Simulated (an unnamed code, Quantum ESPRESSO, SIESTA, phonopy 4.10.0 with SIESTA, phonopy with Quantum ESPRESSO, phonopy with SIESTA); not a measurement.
# SrCl2 (Fm-3m): what a setting does to phonons from forces, part 3 of 3

Aim: how the phonons of SrCl2 (Fm-3m) from displaced cells move with one setting.

Quantum ESPRESSO 7.5; DFT LDA, plane waves, GBRV ultrasoft pseudopotentials (first level; the others are named where they enter).

So far, highest optical zone-centre mode (no LO-TO term) (cm⁻¹): step 5 (from forces to phonons, Quantum ESPRESSO LDA (own cell)) 192; step 7 (from forces to phonons, energy shift 0.001 Ry) 248; step 10 (from forces to phonons, energy shift 0.005 Ry) 238; step 13 (force constants by phonopy, energy shift 0.01 Ry) 226; step 16 (force constants by phonopy, energy shift 0.02 Ry) 208.

## (19) Force constants by phonopy, energy shift 0.05 Ry

Level of this step: DFT LDA, numerical atomic orbitals (SZ), PseudoDojo norm-conserving pseudopotentials converted to PSML (phonopy 4.10.0 with SIESTA).

The input, phonons.py:

```python
import numpy as np
import phonopy

ph = phonopy.load('phonopy_disp.yaml', produce_fc=False, is_nac=False)
f = np.load('forces.npy')
ph.forces = f - f.mean(axis=1, keepdims=True)
ph.produce_force_constants()
ph.symmetrize_force_constants()
ph.run_qpoints([[0, 0, 0]])
print('THz', np.round(ph.qpoints.frequencies[0], 3))
ph.set_irreps([0, 0, 0], degeneracy_tolerance=0.05)
ph.show_irreps()
```

The run is started by

```console
python phonons.py
```

Output:

```text
THz [0.    0.    0.    4.267 4.267 4.267 5.626 5.626 5.626]

-------------------------------
  Irreducible representations
-------------------------------
q-point: [0. 0. 0.]
Point group: m-3m
Point group at q-point: m-3m

Original rotation matrices:

     1         2         3         4         5         6
 --------  --------  --------  --------  --------  --------
  1  0  0  -1  0  0   1  1  1  -1 -1 -1   0  1  0   0 -1  0
  0  1  0   0 -1  0   0  0 -1   0  0  1   1  0  0  -1  0  0
  0  0  1   0  0 -1  -1  0  0   1  0  0  -1 -1 -1   1  1  1

     7         8         9        10        11        12
 --------  --------  --------  --------  --------  --------
[...]
13        14        15        16        17        18
 --------  --------  --------  --------  --------  --------
[...]
37        38        39        40        41        42
[...]
43        44        45        46        47        48
[...]
Transformation matrix:

-0.500  0.000 -0.500
 0.000  0.500  0.500
 0.500  0.500  0.000

[...]
C4        S4       C4^2       sgh       C2        sgd
[...]
C4^2       sgh       C2        sgd       C3        S6
[...]
C2        sgd       C3        S6        C4        S4
[...]
C3        S6        C2        sgd       C3        S6
[...]
C4        S4        C3        S6        C4        S4
[...]
C3        S6        C2        sgd       C3        S6
 --------  --------  --------  --------  --------  --------
[...]
C2        sgd       C3        S6        C4        S4
 --------  --------  --------  --------  --------  --------
[...]
0  0 -1   0  0  1   0  0 -1   0  0  1   0  0 -1   0  0  1
  0 -1  0   0  1  0  -1  0  0   1  0  0   0  1  0   0 -1  0

Character table:

  1 (  -0.000): T1u
    ( 3,   0.0) ( 3, 180.0) ( 1,   0.0) ( 1, 180.0) ( 1, 180.0) ( 1,   0.0)
    ( 1,   0.0) ( 1, 180.0) ( 1, 180.0) ( 1,   0.0) ( 1, 180.0) ( 1,   0.0)
    ( 1, 180.0) ( 1,   0.0) ( 1, 180.0) ( 1,   0.0) ( 0,   0.0) ( 0,   0.0)
[...]
4 (   4.267): T1u
[...]
7 (   5.626): T2g
[...]
( 0,   0.0) ( 0,   0.0) ( 1,   0.0) ( 1,   0.0) ( 0,   0.0) ( 0,   0.0)
    ( 1,   0.0) ( 1,   0.0) ( 0,   0.0) ( 0,   0.0) ( 1, 180.0) ( 1, 180.0)
```

The highest optical mode goes from 192 cm⁻¹ in the first run to 188 cm⁻¹ in the same cell.

## (20) The two compared: Quantum ESPRESSO LDA GBRV ultrasoft 40 (own cell) and SIESTA LDA SZ, shift 0.05 Ry

Numbers from this step:

```yaml
root_mean_square_difference: 9.82 cm⁻¹
largest_difference: 13.28 cm⁻¹
```

Optical modes, paired by symmetry label. Frequencies side by side, by row:

```
q (reciprocal lattice)  mode  Quantum ESPRESSO LDA GBRV ultrasoft 40 (own cell) (cm⁻¹)  SIESTA LDA SZ, shift 0.05 Ry (cm⁻¹)
                 0 0 0     4                                                     155.6                                142.3
                 0 0 0     5                                                     155.6                                142.3
                 0 0 0     6                                                     155.6                                142.3
                 0 0 0     7                                                     191.7                                187.7
                 0 0 0     8                                                     191.7                                187.7
                 0 0 0     9                                                     191.7                                187.7
```

The largest difference on the solved modes is 13.3 cm⁻¹, 6.9 % of the first level's highest frequency, on a mode that goes from 156 to 142 cm⁻¹.

## (21) All levels side by side

Results are set side by side.

Optical modes at the zone centre, no LO-TO term. Levels:

```
                                            level  volume (Å³/atom)  highest (cm⁻¹)  median (cm⁻¹)  lowest optical (cm⁻¹)  imaginary modes
Quantum ESPRESSO LDA GBRV ultrasoft 40 (own cell)             26.19           191.7          173.7                  155.6                0
                    SIESTA LDA SZ, shift 0.001 Ry             26.19             248            231                    214                0
                    SIESTA LDA SZ, shift 0.005 Ry             26.19             238          224.5                    211                0
                     SIESTA LDA SZ, shift 0.01 Ry             26.19           225.9          212.6                  199.4                0
                     SIESTA LDA SZ, shift 0.02 Ry             26.19           208.5          194.1                  179.7                0
                     SIESTA LDA SZ, shift 0.05 Ry             26.19           187.7            165                  142.3                0
```

The highest mode spans 187.7 to 248.0 cm⁻¹ over the rows.

## (22) Results

```json
{
  "space group after relaxation": "Fm-3m",
  "highest and lowest optical mode, Quantum ESPRESSO LDA GBRV ultrasoft 40 (own cell)": "192 and 156 cm⁻¹",
  "highest and lowest optical mode, SIESTA LDA SZ, shift 0.001 Ry": "248 and 214 cm⁻¹",
  "highest and lowest optical mode, SIESTA LDA SZ, shift 0.005 Ry": "238 and 211 cm⁻¹",
  "highest and lowest optical mode, SIESTA LDA SZ, shift 0.01 Ry": "226 and 199 cm⁻¹",
  "highest and lowest optical mode, SIESTA LDA SZ, shift 0.02 Ry": "208 and 180 cm⁻¹",
  "highest and lowest optical mode, SIESTA LDA SZ, shift 0.05 Ry": "188 and 142 cm⁻¹",
  "highest optical zone-centre mode (no LO-TO term) (first level)": "191.7 cm⁻¹"
}
```

**Reading.** No other member holds the modes within 2 cm⁻¹ of shift 0.001 Ry; the nearest moves one by 10.0 cm⁻¹, so the series doesn't show convergence. Against the plane-wave reference shift 0.001 Ry misses by 30 % of its highest frequency (root mean square), an offset that the series doesn't resolve (program, basis, potentials); shift 0.05 Ry comes nearer, at 5.1 %. With Quantum ESPRESSO LDA the optical modes of SrCl2 at the zone centre run from 156 to 192 cm⁻¹, so it is stable at Γ. Without the LO-TO term the highest polar mode is the transverse one. No row of the table has an imaginary mode at the zone centre; other wavevectors were not solved. All members share one cell. These are harmonic frequencies at zero temperature: anharmonic shifts and linewidths and thermal expansion are left out. The unnamed code's run uses PAW files made for PBE under another functional.

Wall times in the study that this comes from, which may hold more runs than are used here (LDA, SrCl2, 3 atoms), all on 2 threads of Arm Neoverse V1, shared host:

| program | run | k-mesh | cutoff | basis | supercell | runs | wall time |
| --- | --- | --- | --- | --- | --- | --- | --- |
| unnamed code | SCF | 4×4×4 | 420 eV | – | – | 1 | 0.68 s |

[Host names and launcher messages were left out of these logs when they were recorded.]

[Logs are printed without paths, hosts, clocks, repeated set-up lines and the standing remarks that a program may print on its own settings, such as how far it seeks lower states.]

[Hosts, paths, dates, database ids (printed as entryN), source tags and the programs' standing remarks are cut or masked in the printed files.]
